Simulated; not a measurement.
**A hole started on one F atom in CaF2 (Fm-3m)**

Question: is an added hole in CaF2 (Fm-3m) a free carrier or a small polaron? The trial puts it on one F atom. The model is a cell of 108 host atoms; several levels of theory are compared, with their cost.

Calculated with an electronic-structure code; plane-wave PAW DFT, PBE0 form with 0.35 exact exchange; relaxation of all atoms of a supercell at fixed charge in a uniform background; PAW set soft_1.

Report form: the programs' logs are mostly left out.

In doubt: the hybrid run may have settled on a false gap or state (step 2), so the values of those runs are not to be relied on.

**1. Set-up**

The cell holds 108 atoms: 36 Ca and 72 F. Cell: a = 11.692 Å, b = 11.692 Å, c = 15.590 Å, α = 60.0°, β = 60.0°, γ = 60.0°. It derives from CaF2 (space group Fm-3m). Nearest the centre at fractional (0.417, 0.417, 0.562): F57 at 0.00 Å, Ca67 at 2.59 Å, Ca91 at 2.59 Å, Ca58 at 2.59 Å, Ca55 at 2.59 Å, F53 at 2.76 Å, F20 at 2.76 Å, F44 at 2.76 Å. The cell carries charge +1.

Screening for the image-charge correction: ε∞ = 2.29, ε0 = 9.61, computed on the host (DFPT, PBEsol).

The cell's shortest repeat is 11.7 Å.

The centre named in tables marks the trial (one F atom), and distances without another origin count from it. The distances above are those of the displaced start.

**2. Relaxation with the hole, PBE0 (α = 0.35)**

Semilocal functionals spread an added carrier through self-interaction, so the relaxation is made with exact exchange mixed in. The share of exact exchange was chosen, not fitted; 1/ε∞ of the host is 0.44. A carrier doesn't trap itself from the perfect lattice, where equivalent sites compete, so the atoms around the trial site start displaced and the spin starts there. The total moment is locked to that of one carrier.

qp1_M1_trap.hrelax_smeared/input.yaml

```yaml
crystal:
  lattice:
    - [0.0, 8.26773828, 8.26773828]
    - [8.26773828, 0.0, 8.26773828]
    - [11.02365104, 11.02365104, 0.0]
  atoms:
    - { symbol: Ca, position: [0.0, 0.0, 0.0] }
    - { symbol: F, position: [0.25, 0.25, 0.1875] }
[... 2 atom lines left out ...]
    - { symbol: F, position: [0.25, 0.25, 0.4375] }
[... 2 atom lines left out ...]
    - { symbol: F, position: [0.25, 0.25, 0.6875] }
[... 2 atom lines left out ...]
    - { symbol: F, position: [0.25, 0.25, 0.9375] }
[... 5 atom lines left out ...]
    - { symbol: F, position: [0.25, 0.583333, 0.4375] }
[... 2 atom lines left out ...]
    - { symbol: F, position: [0.25, 0.583333, 0.6875] }
    - { symbol: F, position: [0.083333, 0.416667, 0.5625] }
    - { symbol: Ca, position: [0.0, 0.333333, 0.75] }
[... 1 atom line left out ...]
    - { symbol: F, position: [0.083333, 0.416667, 0.8125] }
[... 4 atom lines left out ...]
    - { symbol: F, position: [0.25, 0.916667, 0.4375] }
[... 1 atom line left out ...]
    - { symbol: Ca, position: [0.0, 0.666667, 0.5] }
[... 1 atom line left out ...]
    - { symbol: F, position: [0.083333, 0.75, 0.5625] }
    - { symbol: Ca, position: [0.0, 0.666667, 0.75] }
[... 1 atom line left out ...]
    - { symbol: F, position: [0.083333, 0.75, 0.8125] }
[... 4 atom lines left out ...]
    - { symbol: F, position: [0.583333, 0.25, 0.4375] }
[... 2 atom lines left out ...]
    - { symbol: F, position: [0.583333, 0.25, 0.6875] }
    - { symbol: F, position: [0.416667, 0.083333, 0.5625] }
    - { symbol: Ca, position: [0.333333, 0.0, 0.75] }
[... 1 atom line left out ...]
    - { symbol: F, position: [0.416667, 0.083333, 0.8125] }
[... 1 atom line left out ...]
    - { symbol: F, position: [0.583333, 0.583333, 0.1875] }
[... 2 atom lines left out ...]
    - { symbol: F, position: [0.583333, 0.583333, 0.4375] }
    - { symbol: F, position: [0.416667, 0.416667, 0.3125] }
    - { symbol: Ca, position: [0.326379, 0.326379, 0.494784] }
    - { symbol: F, position: [0.583333, 0.583333, 0.6875] }
    - { symbol: F, position: [0.416667, 0.416667, 0.5625], spin: 1.0 }
    - { symbol: Ca, position: [0.326379, 0.326379, 0.765648] }
[... 1 atom line left out ...]
    - { symbol: F, position: [0.416667, 0.416667, 0.8125] }
[... 3 atom lines left out ...]
    - { symbol: Ca, position: [0.333333, 0.666667, 0.25] }
[... 1 atom line left out ...]
    - { symbol: F, position: [0.416667, 0.75, 0.3125] }
    - { symbol: Ca, position: [0.326379, 0.687531, 0.494784] }
    - { symbol: F, position: [0.583333, 0.916667, 0.6875] }
    - { symbol: F, position: [0.416667, 0.75, 0.5625] }
    - { symbol: Ca, position: [0.333333, 0.666667, 0.75] }
[... 6 atom lines left out ...]
    - { symbol: F, position: [0.916667, 0.25, 0.4375] }
[... 1 atom line left out ...]
    - { symbol: Ca, position: [0.666667, 0.0, 0.5] }
[... 1 atom line left out ...]
    - { symbol: F, position: [0.75, 0.083333, 0.5625] }
    - { symbol: Ca, position: [0.666667, 0.0, 0.75] }
[... 5 atom lines left out ...]
    - { symbol: Ca, position: [0.666667, 0.333333, 0.25] }
[... 1 atom line left out ...]
    - { symbol: F, position: [0.75, 0.416667, 0.3125] }
    - { symbol: Ca, position: [0.687531, 0.326379, 0.494784] }
    - { symbol: F, position: [0.916667, 0.583333, 0.6875] }
    - { symbol: F, position: [0.75, 0.416667, 0.5625] }
    - { symbol: Ca, position: [0.666667, 0.333333, 0.75] }
[... 5 atom lines left out ...]
    - { symbol: Ca, position: [0.666667, 0.666667, 0.25] }
[... 1 atom line left out ...]
    - { symbol: F, position: [0.75, 0.75, 0.3125] }
    - { symbol: Ca, position: [0.666667, 0.666667, 0.5] }
[... 4 atom lines left out ...]
    - { symbol: F, position: [0.75, 0.75, 0.8125] }
  host:
    repeats: [3, 3, 4]
    atoms:
      - { symbol: Ca, position: [0.0, 0.0, 0.0] }
      - { symbol: F, position: [0.75, 0.75, 0.75] }
      - { symbol: F, position: [0.25, 0.25, 0.25] }
total_charge: 1
basis:
  ecutwfc: 420
  xc_grid: 2
hamiltonian:
  xc: { preset: pbe0, exx: 0.35 }
  pseudopotentials: { kind: paw, paw: { folder: soft_1 } }
kpoints:
  mp_grid: { grid: [1, 1, 1] }
magnetization:
  spin_polarized: true
  initial_magnetization: 1
  spin_locking: { lock_magnetization: hard }
scf:
  occupations: { method: fermi_dirac, width: 0.01 }
  max_iter: 80
output:
  forces: true
  charged_corrections:
    epsilon: 2.29
    static_epsilon: 9.61
    defect_position: [0.416667, 0.416667, 0.5625]
relax:
  f_tol: 0.03
  max_steps: 45
  random_displacement: { amplitude: 0.02, seed: 1342 }
checkpoint:
  write: "../qp1_M1_trap.hrelax_smeared.run"
  compress: false
  write_wavefunctions: true
  write_every: 100000
```

The run is started by

```console
dft run input.yaml --threads 32 --pin off --max-ram 84787MiB --backend cuda --events-out ev --progress --plain --runs-dir out --max-vram 78GiB
```

Wall time 3.3 min (1 × NVIDIA GB200 with 32 threads of Arm Neoverse V2, shared host); peak memory 2.5 GiB; 7.7 min of CPU time.

Step by step:

| step | energy less that of the first step (eV) | largest force component (eV/Å) |
| --- | --- | --- |
| 1 | 0.0000 | 0.8287 |
| 2 | -0.5335 | 0.6272 |
| 3 | -0.7671 | 0.4778 |
| 4 | -1.0119 | 0.4807 |
| 5 | -0.9165 | 2.7189 |
| 6 | -1.1603 | 0.4073 |
| 7 | -1.2199 | 0.2060 |
| 8 | -1.2296 | 0.2227 |
| 9 | -1.2300 | 0.1459 |
| 10 | -1.2350 | 0.1180 |
| 11 | -1.2359 | 0.0605 |
| 12 | -1.2411 | 0.0137 |
| 13 | -1.2411 | 0.0137 |

Relaxation step 5 was tried and not accepted.

The atoms that moved most (Å, from the sites as typed, ahead of the random displacement):

| atom | dx | dy | dz | length |
| --- | --- | --- | --- | --- |
| F53 | 0.001 | 0.000 | -0.426 | 0.426 |
| F57 | 0.001 | 0.001 | 0.421 | 0.421 |
| F102 | -0.001 | -0.001 | -0.267 | 0.267 |
| F8 | 0.001 | 0.001 | 0.265 | 0.265 |
| Ca67 | 0.047 | -0.047 | -0.115 | 0.133 |
| Ca91 | -0.047 | 0.047 | -0.115 | 0.133 |
| Ca100 | -0.083 | -0.083 | 0.048 | 0.127 |
| Ca103 | 0.073 | 0.073 | 0.029 | 0.108 |

The moves above count from the input, in which the atoms at the trial site were already displaced.

Neighbours of the ideal centre at the end:

| atom | distance (Å) |
| --- | --- |
| F57 | 0.422 |
| F53 | 2.331 |
| Ca55 | 2.490 |
| F8 | 2.490 |
| Ca58 | 2.509 |
| Ca91 | 2.577 |
| Ca67 | 2.578 |
| F41 | 2.709 |
| F17 | 2.710 |
| F44 | 2.711 |
| F20 | 2.711 |

Among the atoms that came to bonding distance: F53–F57 1.91 Å (from 2.76).

Largest moments: 0.48 μB on F53, 0.48 μB on F57 and 0.01 μB on F8. The sizes of the moments in the atoms' spheres add to about 1.0 μB, shared by 2.1 atoms in effect, 99 % of it within 3.2 Å of the largest: the carrier is localised at or next to the trial site.

**3. The states that it is compared with**

Its energy has a meaning only beside the cell without the carrier and the carrier left in the undistorted cell, under the same functional.

Times on 1 × NVIDIA GB200 with 32 threads of Arm Neoverse V2, shared host:

| charge | start | kind | largest moment on one atom (μB) | time |
| --- | --- | --- | --- | --- |
| 0 | ideal sites | relaxation | - | 10 s |
| +1 | ideal sites | single point, state in doubt | 0.01 | 21 s |

Distances from F53, which holds the largest moment, without and with the hole:

| atom | without (Å) | with (Å) | change (Å) |
| --- | --- | --- | --- |
| F57 | 2.76 | 1.91 | -0.85 |
| Ca67 | 2.39 | 2.38 | -0.01 |
| Ca91 | 2.39 | 2.38 | -0.01 |
| Ca100 | 2.39 | 2.77 | 0.38 |
| Ca103 | 2.39 | 2.75 | 0.36 |

The hole binds F53 and F57 into a pair, 2.76 Å apart without it and 1.91 Å with it.

**4. States in the gap, PBE0 (α = 0.35)**

A single point on the relaxed atoms asks for the levels and how far each is spread.

qp1_M1_trap.hyb/input.yaml

```yaml
crystal:
  checkpoint: "../qp1_M1_trap.hrelax_smeared.run"
  host: checkpoint
total_charge: 1
basis:
  ecutwfc: 420
  xc_grid: 2
hamiltonian:
  xc: { preset: pbe0, exx: 0.35 }
  pseudopotentials: { kind: paw, paw: { folder: soft_1 } }
kpoints:
  mp_grid: { grid: [1, 1, 1] }
magnetization:
  spin_polarized: true
  initial_magnetization: 1
  spin_locking: { lock_magnetization: hard }
scf:
  occupations: { method: fermi_dirac, width: 0.01 }
  max_iter: 80
output:
  forces: true
  charged_corrections:
    epsilon: 2.29
    static_epsilon: 9.61
    defect_position: [0.416667, 0.416667, 0.5625]
  eigenvalues: true
  eigenstates: { localisation: true }
  efg: {}
checkpoint:
  read: "../qp1_M1_trap.hrelax_smeared.run"
  write: "../qp1_M1_trap.hyb.run"
  compress: false
  write_wavefunctions: true
  write_every: 100000
```

Run time: 23 s. Hardware: 1 × NVIDIA GB200 with 32 threads; peak memory 2.7 GiB.

From eigenstates.tsv, first k-point; energies on the run's zero. The participation number counts the atoms that a state is spread over, of 108; bands count from 0.

| spin | band | energy (eV) | occupation | participation | largest share on | share |
| --- | --- | --- | --- | --- | --- | --- |
| down | 425 | 0.066 | 1.00 | 45.6 | F27 | 0.05 |
| down | 426 | 0.070 | 1.00 | 27.0 | F59 | 0.09 |
| down | 427 | 0.079 | 1.00 | 26.9 | F59 | 0.08 |
| down | 428 | 0.103 | 1.00 | 41.0 | F36 | 0.04 |
| down | 429 | 0.105 | 1.00 | 32.2 | F75 | 0.06 |
| down | 430 | 0.105 | 1.00 | 38.8 | F35 | 0.06 |
| down | 431 | 5.177 | 0.00 | 2.2 | F53 | 0.47 |
| down | 432 | 11.339 | 0.00 | 102.9 | F102 | 0.01 |
| down | 433 | 12.682 | 0.00 | 87.2 | F8 | 0.02 |
| down | 434 | 12.699 | 0.00 | 89.5 | F17 | 0.02 |
| down | 435 | 12.817 | 0.00 | 43.1 | Ca7 | 0.08 |
| up | 426 | 0.067 | 1.00 | 47.4 | F27 | 0.05 |
| up | 427 | 0.069 | 1.00 | 26.9 | F59 | 0.09 |
| up | 428 | 0.079 | 1.00 | 26.9 | F59 | 0.08 |
| up | 429 | 0.102 | 1.00 | 40.9 | F36 | 0.04 |
| up | 430 | 0.105 | 1.00 | 42.8 | F75 | 0.05 |
| up | 431 | 0.106 | 1.00 | 34.2 | F59 | 0.05 |
| up | 432 | 11.333 | 0.00 | 102.6 | F102 | 0.01 |
| up | 433 | 12.665 | 0.00 | 85.0 | F8 | 0.03 |
| up | 434 | 12.691 | 0.00 | 89.0 | F53 | 0.02 |
| up | 435 | 12.817 | 0.00 | 43.3 | Ca7 | 0.08 |
| up | 436 | 12.864 | 0.00 | 62.1 | Ca55 | 0.05 |

Under PBE0 form with 0.35 exact exchange at the zone centre alone, the highest filled state is spin up, spread over 34 of 108 atoms, and the lowest empty one, 5.07 eV above it, is spin down, spread over 2 of 108 atoms.

The largest moments in the atoms' spheres: F57 0.48, F53 0.48, F8 0.01, F102 0.01, Ca91 0.00, Ca67 0.00 μB.

Isotropic hyperfine couplings from the contact spin densities (Fermi contact term with core polarisation, no dipolar part), the largest:

| atom | isotope | distance from the centre (Å) | contact spin density (e/Å³) | A (MHz) |
| --- | --- | --- | --- | --- |
| F57 | 19F | 0.42 | 1.01 | 627.0 |
| F53 | 19F | 2.33 | 1.01 | 626.7 |
| F8 | 19F | 2.49 | 0.0197 | 12.3 |
| F102 | 19F | 5.25 | 0.0195 | 12.1 |
| Ca91 | 43Ca | 2.58 | -0.0657 | 2.9 |
| Ca67 | 43Ca | 2.58 | -0.0657 | 2.9 |
| F17 | 19F | 2.71 | -0.00269 | -1.7 |
| F41 | 19F | 2.71 | -0.00269 | -1.7 |
| F93 | 19F | 3.88 | -0.00266 | -1.7 |
| F69 | 19F | 3.88 | -0.00266 | -1.7 |

Uncorrected and at zero smearing, the relaxed cell lies 1.60 eV below the carrier in the undistorted cell.

This is not yet the binding energy: the image correction is missing, and with exact exchange at one k-point the spread carrier of the reference is itself shifted by a finite-cell term.

**5. Placing the level against the band edges**

A charged cell interacts with its images and has another zero of potential than the host, so place-levels corrects and aligns it with a run of the defect-free crystal.

levels.hyb.yaml

```yaml
host:
  run: host.hyb.run
states: [qp1_M1_trap.hyb.run, q0_ideal.hyb.run]
geometry_from:
  qp1_M1_trap.hyb.run: qp1_M1_trap.hrelax_smeared.run
  q0_ideal.hyb.run: q0_ideal.hrelax.run
  host.hyb.run: host.hrelax.run
chemical_potentials: {}
```

The run is started by

```console
dft place-levels levels.hyb.yaml -- --threads 32 --pin off --max-ram 84787MiB --backend cuda --max-vram 78GiB
```

Elapsed: 0.19 s, on 32 threads.

Counted from the neutral cell, this state lies 1.57 eV below a free hole at the valence top.

**6. Koopmans check**

With the atoms held, the hole is filled again. If the energy is linear in the filling of the trapped state, its one-particle level equals the difference of the two total energies; the miss tells whether the cure for self-interaction is too weak or too strong.

vertical.hyb.yaml

```yaml
host:
  run: host.hyb.run
states: [qp1_M1_trap.hyb.run, q0_ideal.hyb.run]
geometry_from:
  qp1_M1_trap.hyb.run: qp1_M1_trap.hrelax_smeared.run
  q0_ideal.hyb.run: q0_ideal.hrelax.run
  host.hyb.run: host.hrelax.run
  qp1_M1_trap.hyb.at_q0.run: qp1_M1_trap.hrelax_smeared.run
chemical_potentials: {}
epsilon: 2.29
static_epsilon: 9.61
vertical:
  - { from: qp1_M1_trap.hyb.run, to: qp1_M1_trap.hyb.at_q0.run, alignment: { sites: { defect_position: [0.416667, 0.416667, 0.5625] } } }
```

The run is started by

```console
dft place-levels vertical.hyb.yaml -- --threads 32 --pin off --max-ram 84787MiB --backend cuda --max-vram 78GiB
```

The job ended after 0.35 s (32 threads).

For the trial state:

| vertical level from total energies (eV) | its correction (eV) | one-particle level at charge +1 (eV) | at charge 0 (eV) |
| --- | --- | --- | --- |
| 5.12 | 0.41 | 4.58 | 5.54 |

All above the valence top and corrected for the images. The level at charge +1 misses the vertical level by 0.53 eV, less than the image corrections that enter it (-0.37 eV on the one-particle level, 0.41 eV on the vertical one), so the test is rough.

**7. Relaxing again with PBE**

As a control, the same structure relaxes without exact exchange or U. The start is the structure of PBE0 (α = 0.35).

qp1_M1_trap.semirelax/input.yaml

```yaml
crystal:
  checkpoint: "../qp1_M1_trap.hrelax_smeared.run"
  host: checkpoint
total_charge: 1
basis:
  ecutwfc: 420
  xc_grid: 2
hamiltonian:
  xc: pbe
  pseudopotentials: { kind: paw, paw: { folder: soft_1 } }
kpoints:
  mp_grid: { grid: [1, 1, 1] }
magnetization:
  spin_polarized: true
  initial_magnetization: 1
  spin_locking: { lock_magnetization: hard }
scf:
  occupations: { method: fermi_dirac, width: 0.01 }
  max_iter: 80
output:
  forces: true
  charged_corrections:
    epsilon: 2.29
    static_epsilon: 9.61
    defect_position: [0.416667, 0.416667, 0.5625]
relax:
  f_tol: 0.02
  max_steps: 60
  escape_saddle: false
checkpoint:
  read: "../qp1_M1_trap.hrelax_smeared.run"
  write: "../qp1_M1_trap.semirelax.run"
  compress: false
  write_wavefunctions: true
  write_every: 100000
```

The run is started by

```console
dft run input.yaml --threads 32 --pin off --max-ram 84787MiB --backend cuda --events-out ev --progress --plain --runs-dir out --max-vram 78GiB
```

Elapsed: 8 s, on 1 × NVIDIA GB200 with 32 threads; peak memory 2.2 GiB.

The relaxation took 7 steps and gained 0.45 eV.

From the single point at the end of this step. The sizes of the moments in the atoms' spheres add to about 1.0 μB, shared by more than 30 atoms in effect: the carrier has spread out.

No level is given here: the program refused to align this charged cell with the host.

**8. All levels of theory side by side**

| level of theory | atoms | gap (eV) | atoms that share the moment | localised | energy against the free hole (eV) | Koopmans miss (eV) | time for the trial state |
| --- | --- | --- | --- | --- | --- | --- | --- |
| PBE0 (α = 0.35) † | relaxed | 11.12 | 2.1 | yes | -1.57 | -0.53 | 3.7 min |
| PBE | relaxed | - | more than 30 | no | - | - | 12 s |

† Here the hybrid relaxation or its single point carries a warning about the state that it reached (a narrow gap in its semilocal warm-up or between frontier levels), so a lower state with the carrier may exist.

**9. What came out**

| Property | Result |
| --- | --- |
| carrier localised (PBE) | no |
| state found, lowest state in doubt (PBE0 (α = 0.35)) | localised |

In words: With PBE0 (α = 0.35) the hole is localised, shared by F53 and F57, and lies 1.57 eV below the free carrier: a stable small polaron at this level. The hybrid relaxation or its single point carries a warning about the state that it reached (a narrow gap in its semilocal warm-up or between frontier levels), so a lower state with the carrier may exist; the numbers describe the state found. The hole binds F53 and F57 into a pair, 2.76 Å apart without it and 1.91 Å with it (PBE0 (α = 0.35)). The answer hangs on the method: localised after relaxing with PBE0 (α = 0.35), spread with PBE. Semilocal functionals favour spread carriers, so their answer alone decides nothing. The Koopmans misses (0.53 eV with PBE0 (α = 0.35)) allow no firm verdict on self-interaction, since a miss is smaller than the correction that enters it. A relaxation step took 15 s with PBE0 (α = 0.35) and 1.1 s with PBE. The point with the carrier in the undistorted cell ran without the search for lower states. One trial site was relaxed, so another site or form can lie lower. Limits: sampling at the zone centre alone can move energies of charged and open-shell states by tenths of an eV or more in cells of this size.

[Logs are printed without paths, hosts, clocks, repeated set-up lines and the standing remarks that a program may print on its own settings, such as how far it seeks lower states.]

[Hosts, paths, dates, database ids (printed as entryN), source tags and the programs' standing remarks are cut or masked in the printed files.]

[For some hosts the program warned that the k-mesh of the response run may be too coarse for force constants and the static dielectric constant; such warnings are not shown here.]
